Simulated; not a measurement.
**Quasiparticle gap of AlBO3 (R-3c)**

How far does one-shot GW move the PBE gap of AlBO3 (R-3c)?

Method: PBE, then G0W0 on it, plane waves, PAW.

### 1. Starting point

Symmetry: R-3c, No. 167, trigonal system. Conventional cell: a = 4.464 Å, b = 4.464 Å, c = 13.745 Å, α = 90.00°, β = 90.00°, γ = 120.00°. Al has 6 O at 1.92 Å nearest. Nearest to B lie 3 O at 1.38 Å. Nearest to O lie 1 B at 1.38 Å and 2 Al at 1.92 Å. Farther neighbours and most contacts between anions are not listed.

The cell and positions come from the Crystallography Open Database and are kept as given unless a step says otherwise. The default PAW set here is soft_2. Its files were made with PBE.

### 2. The PBE band structure

Levels along a band path and on the mesh show where this functional puts the band edges.

This step: DFT, PBE, plane waves, PAW.

The input, input.yaml:

```yaml
crystal:
  lattice:
    - [2.2319, 1.2885880658, 4.5816666667]
    - [-2.2319, 1.2885880658, 4.5816666667]
    - [0.0, -2.5771761316, 4.5816666667]
  atoms:
    - { symbol: Al, position: [0.0, 0.0, 0.0] }
    - { symbol: Al, position: [0.5, 0.5, 0.5] }
    - { symbol: B, position: [0.25, 0.25, 0.25] }
    - { symbol: B, position: [0.75, 0.75, 0.75] }
    - { symbol: O, position: [0.94098, 0.55902, 0.25] }
    - { symbol: O, position: [0.25, 0.94098, 0.55902] }
    - { symbol: O, position: [0.55902, 0.25, 0.94098] }
    - { symbol: O, position: [0.05902, 0.44098, 0.75] }
    - { symbol: O, position: [0.75, 0.05902, 0.44098] }
    - { symbol: O, position: [0.44098, 0.75, 0.05902] }
kpoints:
  mp_grid: { grid: [6, 6, 6] }
  band_path:
    path:
      - [[0.0, 0.0, 0.0], [0.5, 0.5, 0.5], [0.7805994235733, 0.2194005764267, 0.5]]
      - [[0.5000000000005, -0.2194005764275, 0.2194005764269], [0.5000000000001, -4.895573042895e-13, 3.496143786664e-13], [0.0, 0.0, 0.0], [0.359700288214, -0.359700288214, 0.0]]
      - [[0.6402997117869, -3.753746510443e-13, 0.3597002882135], [0.5000000000005, -1.398722466302e-13, 0.4999999999997], [0.0, 0.0, 0.0]]
    npoints: 10
hamiltonian:
  xc: pbe
scf:
  occupations: { method: fermi_dirac, width: 0.02 }
  n_extra_bands: 7
output:
  forces: true
  stress: true
  eigenvalues: true
  write_density: true
  write_potential: true
  elf: true
  volumetric_format: npy
```

Launch:

```
$ dft run input.yaml --threads 3 --pin off --max-ram 64512MiB --backend cuda --events-out ev --progress --plain --runs-dir out --devices 1 --max-vram 24GiB  # rebuilt from the run's record
```

Numbers of over 12 decimals in the logs are rounded to 6 here.

Log:

```text
scf.n_extra_bands = 7 over 24 filled bands (N_el = 48.0): the run solves 31 bands
GPUs: using 1 of 1 available (devices: 1).
Engine: dft, x86_64-unknown-linux-gnu
Pseudopotentials: kind: paw
Pseudopotential: Al, paw, valence charge 3, recommended cutoff 420 eV (normal), Al.paw
Pseudopotential: B, paw, valence charge 3, recommended cutoff 420 eV (normal), B.paw
Pseudopotential: O, paw, valence charge 6, recommended cutoff 420 eV (normal), O.paw
Functional definition: PBE
  parameter kappa = 0.804
  parameter beta = 0.066725
  exchange = pbe_x(kappa = kappa, mu = beta*pi^2/3)
  correlation = pbe_c(beta = beta)
device memory: the entry about to start is reckoned to put 1.6 GiB on a device that reports 78.6 GiB free (of which the cap on the GPU budget leaves the run 24.0 GiB)
GPU FFT provider: cuFFT
GPU libraries: cuBLAS 13.8.1, cuFFT 12.4.0, cuSOLVER 12.3.2
Crystal: 10 atoms, lattice volume = 79.061 Å³
Basis set: ecut = 420 eV, 1539 PW (Γ), exchange–correlation on 72×72×72 points (8 copies of the dense FFT grid, shifted against one another)
Bands: 31, of which v1, the nominal top of the filled ones, is band 24 counted from 1 (23 counted from 0)
Symmetry: 12 space group operations
Space group: R-3c (ITA 167), of the structure as read, at distance tolerance 4.3e-5 Å
k-points: 32 of 216
Non-local potential: Al, projectors of the file, l = 0: 2, l = 1: 2, l = 2: 1
Non-local potential: B, projectors of the file, l = 0: 2, l = 1: 2, l = 2: 1
Non-local potential: O, projectors of the file, l = 0: 2, l = 1: 2, l = 2: 1
PAW form: soft (Blöchl's): semilocal exchange-correlation on the pseudo side does not see the compensation charge
PAW one-centre angular grid: Al, 110 points (default); XC on 64 Gauss nodes
PAW one-centre angular grid: B, 110 points (default); XC on 64 Gauss nodes
PAW one-centre angular grid: O, 110 points (default); XC on 64 Gauss nodes
Initial density: superposition of atomic densities (neutral atoms: chi_scale 0, normalization atom), corrected by the library's trained network
Initial wavefunctions: pseudopotential atomic-orbital guess
GPU buffer pool allocated for 46656 grid points (all kernels)
GPU transforms: local potential and band sums: pruned to the plane-wave sphere, on 36×36×36
Functional: x = pbe(κ = 0.804, μ = 0.219515), c = pbe(β = 0.066725)
SCF iter   1: F=—  HF=-4803.394743 eV  |F-HF|=—  |Δ(HF+E_count)|=         —  Δρ=1.58e-3  dr2=7.15e-4  ethr=1.77e-3  ⟨swp⟩=9.0  Hψ=5428  notcnv=0
preconditioner: auto → Resta (q_TF=auto, 2.511 Å⁻¹)  ε∞=3.9  [insulator: Δε(μ)=5.973 eV  Ē_g=16.900 eV  σ=0.020 eV  W_gap=1.00  n_scr=20 (ndim 8)  ℏωp=28.9 eV  f_vac=0.000  D(μ)=0.00/eV (n_scr^D=0)  ε∞_Penn≈3.9]
SCF iter   2: F=—  HF=-4803.397344 eV  |F-HF|=—  |Δ(HF+E_count)|=   2.60e-3  Δρ=8.61e-4  dr2=2.21e-4  ethr=1.49e-6  ⟨swp⟩=2.3  Hψ=2139  notcnv=0  defer=76
SCF iter   3: F=—  HF=-4803.397999 eV  |F-HF|=—  |Δ(HF+E_count)|=   6.55e-4  Δρ=2.76e-4  dr2=4.10e-5  ethr=4.60e-7  ⟨swp⟩=2.2  Hψ=1526  notcnv=0  defer=76
SCF iter   4: F=—  HF=-4803.398147 eV  |F-HF|=—  |Δ(HF+E_count)|=   1.48e-4  Δρ=7.25e-5  dr2=2.18e-6  ethr=8.53e-8  ⟨swp⟩=2.0  Hψ=1556  notcnv=0  defer=76
SCF iter   5: F=—  HF=-4803.398149 eV  |F-HF|=—  |Δ(HF+E_count)|=   1.23e-6  Δρ=1.95e-5  dr2=1.94e-7  ethr=4.54e-9  ⟨swp⟩=2.4  Hψ=1642  notcnv=0  defer=76
SCF iter   6: F=-4803.398149 eV  HF=-4803.398149 eV  |F-HF|=3.05e-9  |Δ(HF+E_count)|=   2.02e-7  Δρ=3.43e-6  dr2=4.22e-9  ethr=2.08e-10  ⟨swp⟩=13.8  Hψ=7301  notcnv=0
SCF 1 converged in 6 iterations: F = -4803.398149 eV  dr2 = 4.22e-9
  greatest PAW one-centre occupation: 0.862 electrons in one spin orbital (limit 2), on the O atom at site 9 (counted from 0), in its partial waves of l = 0
device memory: the entry about to start is reckoned to put 3.0 GiB on a device that reports 78.0 GiB free (of which the cap on the GPU budget leaves the run 24.0 GiB)
NSCF: frozen V_eff on 73 k-points, pencils in batches of 32, up to order 140
SCF converged after 6 iterations
Free energy (F): -4803.398149 eV
Harris-Foulkes:  -4803.398149 eV  (|F-HF|=3.05e-9)
Internal energy: -4803.398149 eV  (E = F + TS)
E sigma→0 (E₀):  -4803.398149 eV
Fermi energy:    10.334161 eV
--- Per-component energies (eV) ---
  E_band       = 2.702290
  E_kinetic    = 1223.777795
  E_local      = -2072.884147  (includes V_loc(G=0)·N_el)
  E_nonlocal   = 330.732510
  E_hartree    = 730.255924
  E_xc         = -591.565750
  E_vxc        = -706.280474  (∫ρ·V_xc dr)
  E_paw        = -2045.613047  (= ΣΔE_a)
  E_vpaw       = -233.170562  (= ΣTr[D̂ρ^β])
  E_aug_tail   = 0.015370  (compensation charges beyond the density's cutoff)
  E_ewald      = -2378.116803
  E_smearing   = -0.000000  (= −TS)
  E_closure    = 0.000000  (closes the sum)
  Σ components = -4803.398149   (vs F -4803.398149, Δ=0.00e0)
--- Forces (eV/Å), atoms counted from 1 ---
  atom   1  Al     0.00000000    -0.00000000     0.00000000
  atom   2  Al     0.00000000     0.00000000     0.00000000
  atom   3  B      0.00000000     0.00000000    -0.00000000
  atom   4  B     -0.00000000    -0.00000000     0.00000000
  atom   5  O     -0.03344456     0.00000000     0.00000000
  atom   6  O      0.01672228    -0.02896383    -0.00000000
  atom   7  O      0.01672228     0.02896383    -0.00000000
  atom   8  O      0.03344456    -0.00000000    -0.00000000
  atom   9  O     -0.01672228     0.02896383     0.00000000
  atom  10  O     -0.01672228    -0.02896383     0.00000000
  max |Σ_I F_I| component: 3.47e-18 eV/Å
--- Stress (GPa, compression-positive) ---
        7.348792      -0.000000       0.000000
       -0.000000       7.348792      -0.000000
        0.000000      -0.000000       5.901667
  P = ⅓ Tr σ = 6.8664 GPa (68.664 kbar)
--- Band table (eV; the first three rows and the last of 32) ---
  k-point 0: bands = [... 20 lower, 6.2580, 6.4878, 7.3484, 7.3484, 13.5255, 13.8639, 15.9306, 18.4098, ... 3 higher]
  k-point 1: bands = [... 20 lower, 6.1649, 6.5966, 6.9636, 7.2833, 13.6212, 14.4362, 15.5387, 18.2198, ... 3 higher]
  k-point 2: bands = [... 20 lower, 5.9417, 6.3544, 6.8733, 7.1573, 13.9209, 14.8285, 15.6133, 17.7322, ... 3 higher]
  k-point 31: bands = [... 20 lower, 6.7007, 6.7007, 6.7007, 6.7007, 13.8603, 13.8603, 16.5906, 16.5906, ... 3 higher]
```

The job ended after 4.7 s (1 × NVIDIA H100 80GB HBM3 (shared by 3 runs) with 3 threads of AMD EPYC 7R13 (Zen 3), shared host; peak memory 1 GiB; 3 s of CPU time).

Numbers from this step:

```yaml
pressure: 6.866 GPa
filled_bands: 24
gap: 5.941 eV
valence_top_at: Γ
conduction_bottom_at: k = (0.250, 0.250, 0.250)
least_direct_gap: 6.059 eV
```

Over mesh and path the gap is 5.941 eV, from k = Γ to k = (0.250, 0.250, 0.250). The least direct gap found is 6.059 eV, at k = (0.150, 0.150, 0.150). On the 6×6×6 mesh alone the same run gives 5.971 eV, so that mesh misses an edge of PBE: 5.971 − 5.941 = +0.030 eV. The pressure in this cell is 7 GPa; the cell is kept.

The electronic bands at the labelled points (eV, zero at the top of the highest nominally filled band):

```
     point  band 21  band 22  band 23  band 24  band 25  band 26  band 27  band 28
         Γ    -1.09    -0.86     0.00     0.00     6.18     6.52     8.58    11.06
   halfway    -0.98    -0.98    -0.20    -0.20     5.94     7.60     7.82    10.58
         T    -0.65    -0.65    -0.65    -0.65     6.51     6.51     9.24     9.24
   halfway    -1.19    -1.19    -0.67    -0.67     6.88     6.88     9.70     9.70
        H2    -1.04    -1.04    -0.46    -0.46     7.25     7.25     9.63     9.63
jump to H0    -1.04    -1.04    -0.46    -0.46     7.25     7.25     9.63     9.63
   halfway    -1.16    -1.16    -0.30    -0.30     7.09     7.09     9.48     9.48
         L    -1.40    -1.40    -0.29    -0.29     6.92     6.92     9.58     9.58
   halfway    -1.29    -0.79    -0.55    -0.13     6.41     7.64     7.84    10.54
         Γ    -1.09    -0.86     0.00     0.00     6.18     6.52     8.58    11.06
   halfway    -1.23    -0.80    -0.47    -0.24     6.49     7.81     7.96    10.14
        S0    -1.09    -1.02    -0.50    -0.30     7.22     7.30     9.33     9.88
jump to S2    -1.09    -1.02    -0.50    -0.30     7.22     7.30     9.33     9.88
   halfway    -1.12    -0.99    -0.66    -0.44     6.98     7.74     9.57     9.77
         F    -1.12    -0.96    -0.79    -0.51     6.87     7.97     9.74     9.75
   halfway    -1.12    -0.95    -0.44    -0.44     6.37     7.92     7.93    10.51
         Γ    -1.09    -0.86     0.00     0.00     6.18     6.52     8.58    11.06
```

Valence density in the ac plane of the conventional cell at fractional y = 0.000, with atoms of Al and B and O within 0.2 Å of it. It is the smooth field of the valence electrons, not physical close to the nuclei.

Values in e/Å³, 24 rows by 14 columns, each cell a mean:
```
0.1 0.1 0.1 0.1 0.1 0.1 0.2 0.4 0.8 1.1 0.9 0.5 0.2 0.1
0.1 0.2 0.2 0.1 0.1 0.1 0.4 1.5 4.6 6.1 4.0 1.3 0.4 0.2
0.1 0.1 0.1 0.1 0.1 0.1 0.3 1.2 3.3 4.5 2.9 0.9 0.3 0.1
0.1 0.1 0.1 0.1 0.1 0.1 0.2 0.3 0.5 0.5 0.4 0.2 0.1 0.1
0.2 0.3 0.4 0.8 1.1 0.9 0.4 0.2 0.1 0.1 0.1 0.2 0.2 0.2
0.4 0.9 1.8 4.2 6.2 4.6 1.5 0.4 0.1 0.1 0.2 0.3 0.6 0.5
0.4 0.8 1.4 3.1 4.7 3.4 1.2 0.3 0.1 0.1 0.2 0.3 0.5 0.5
0.2 0.2 0.3 0.4 0.5 0.4 0.3 0.2 0.1 0.1 0.1 0.1 0.1 0.2
0.1 0.1 0.1 0.1 0.1 0.1 0.2 0.4 0.9 1.1 0.7 0.3 0.1 0.1
0.1 0.1 0.1 0.1 0.1 0.1 0.4 1.5 4.5 6.0 4.0 1.2 0.3 0.1
0.1 0.2 0.2 0.1 0.1 0.1 0.3 1.2 3.4 4.5 3.0 1.1 0.4 0.2
0.1 0.1 0.1 0.2 0.1 0.1 0.1 0.2 0.4 0.5 0.5 0.3 0.2 0.1
0.1 0.1 0.3 0.7 1.1 1.1 0.6 0.2 0.1 0.1 0.1 0.1 0.1 0.1
0.1 0.3 0.7 2.5 5.4 5.8 2.9 0.8 0.2 0.1 0.1 0.2 0.2 0.2
0.1 0.2 0.5 1.8 4.0 4.2 2.1 0.6 0.2 0.1 0.1 0.1 0.1 0.1
0.1 0.1 0.1 0.3 0.5 0.5 0.4 0.2 0.1 0.1 0.1 0.1 0.1 0.1
0.2 0.2 0.2 0.1 0.1 0.1 0.1 0.3 0.6 1.1 1.0 0.6 0.4 0.3
0.4 0.6 0.5 0.2 0.1 0.1 0.2 0.7 2.9 5.9 5.5 2.8 1.3 0.6
0.4 0.5 0.4 0.2 0.1 0.1 0.2 0.6 2.2 4.4 4.1 2.1 1.0 0.5
0.2 0.2 0.1 0.1 0.1 0.1 0.1 0.2 0.4 0.5 0.5 0.3 0.2 0.2
0.1 0.1 0.2 0.5 1.0 1.1 0.6 0.3 0.1 0.1 0.1 0.1 0.1 0.1
0.1 0.2 0.6 2.4 5.4 5.7 2.9 0.8 0.2 0.1 0.1 0.1 0.1 0.1
0.1 0.2 0.6 1.9 4.0 4.3 2.1 0.6 0.2 0.1 0.1 0.2 0.2 0.1
0.1 0.1 0.2 0.4 0.5 0.5 0.3 0.2 0.1 0.1 0.1 0.2 0.1 0.1
```
Columns run along a (4.5 Å), rows up along c (13.7 Å), edges of the conventional cell, whose origin can differ from the input's. Atoms in or near the plane, at fractional coordinates: Al at (0.00, 0.00), Al at (0.00, 0.50), B at (0.00, 0.25), B at (0.00, 0.75), O at (0.69, 0.25), O at (0.67, 0.58), O at (0.64, 0.92), O at (0.31, 0.75), O at (0.33, 0.42), O at (0.36, 0.08).

ELF in the ac plane of the conventional cell at fractional y = 0.000, with atoms of Al and B and O within 0.2 Å of it. It is the smooth field of the valence electrons, not physical close to the nuclei.

Ten even steps from '0' (0.02) to '9' (0.85), each cell a mean:
```
00000015788740
00100059868971
00000048879840
00011113565300
13577752000011
06985895000220
05987884000121
12356531111011
00000025787510
00000058868951
00100048879971
00011113566520
01688763000000
04997697200010
02798786200000
00145642111000
12100014787652
01210027966992
02210027977982
11001112565431
00367863100000
03897687200000
03998897100010
00466541111100
```
Columns run along a (4.5 Å), rows up along c (13.7 Å), edges of the conventional cell, whose origin can differ from the input's. Atoms in or near the plane, at fractional coordinates: Al at (0.00, 0.00), Al at (0.00, 0.50), B at (0.00, 0.25), B at (0.00, 0.75), O at (0.69, 0.25), O at (0.67, 0.58), O at (0.64, 0.92), O at (0.31, 0.75), O at (0.33, 0.42), O at (0.36, 0.08).

[end of part 1 of 2]

[Paths, hosts, dates, memory and timing lines, banners, echoed tables and standing remarks are left out of the program output.]

[Logs are printed without paths, hosts, clocks, repeated set-up lines and the standing remarks that a program may print on its own settings, such as how far it seeks lower states.]

[Runs of the session that timed out or met a known fault of the program may be left out.]

[Cells called generated may have been cut or substituted from an entry of the Crystallography Open Database or the Materials Project.]

[Hosts, paths, dates, database ids (printed as entryN), source tags and the programs' standing remarks are cut or masked in the printed files.]

[Where an RPA ε∞ is given, it is that of the G0W0 mesh and is not shown converged in it. Names of k-points follow the symmetry that the program found, which can be lower than the space group named. Band edges on a path are those of the sampled points; other points can move an edge, and change direct to indirect where valleys lie close.]

[Hybrid gaps are those of their k-mesh and are not shown converged in it.]
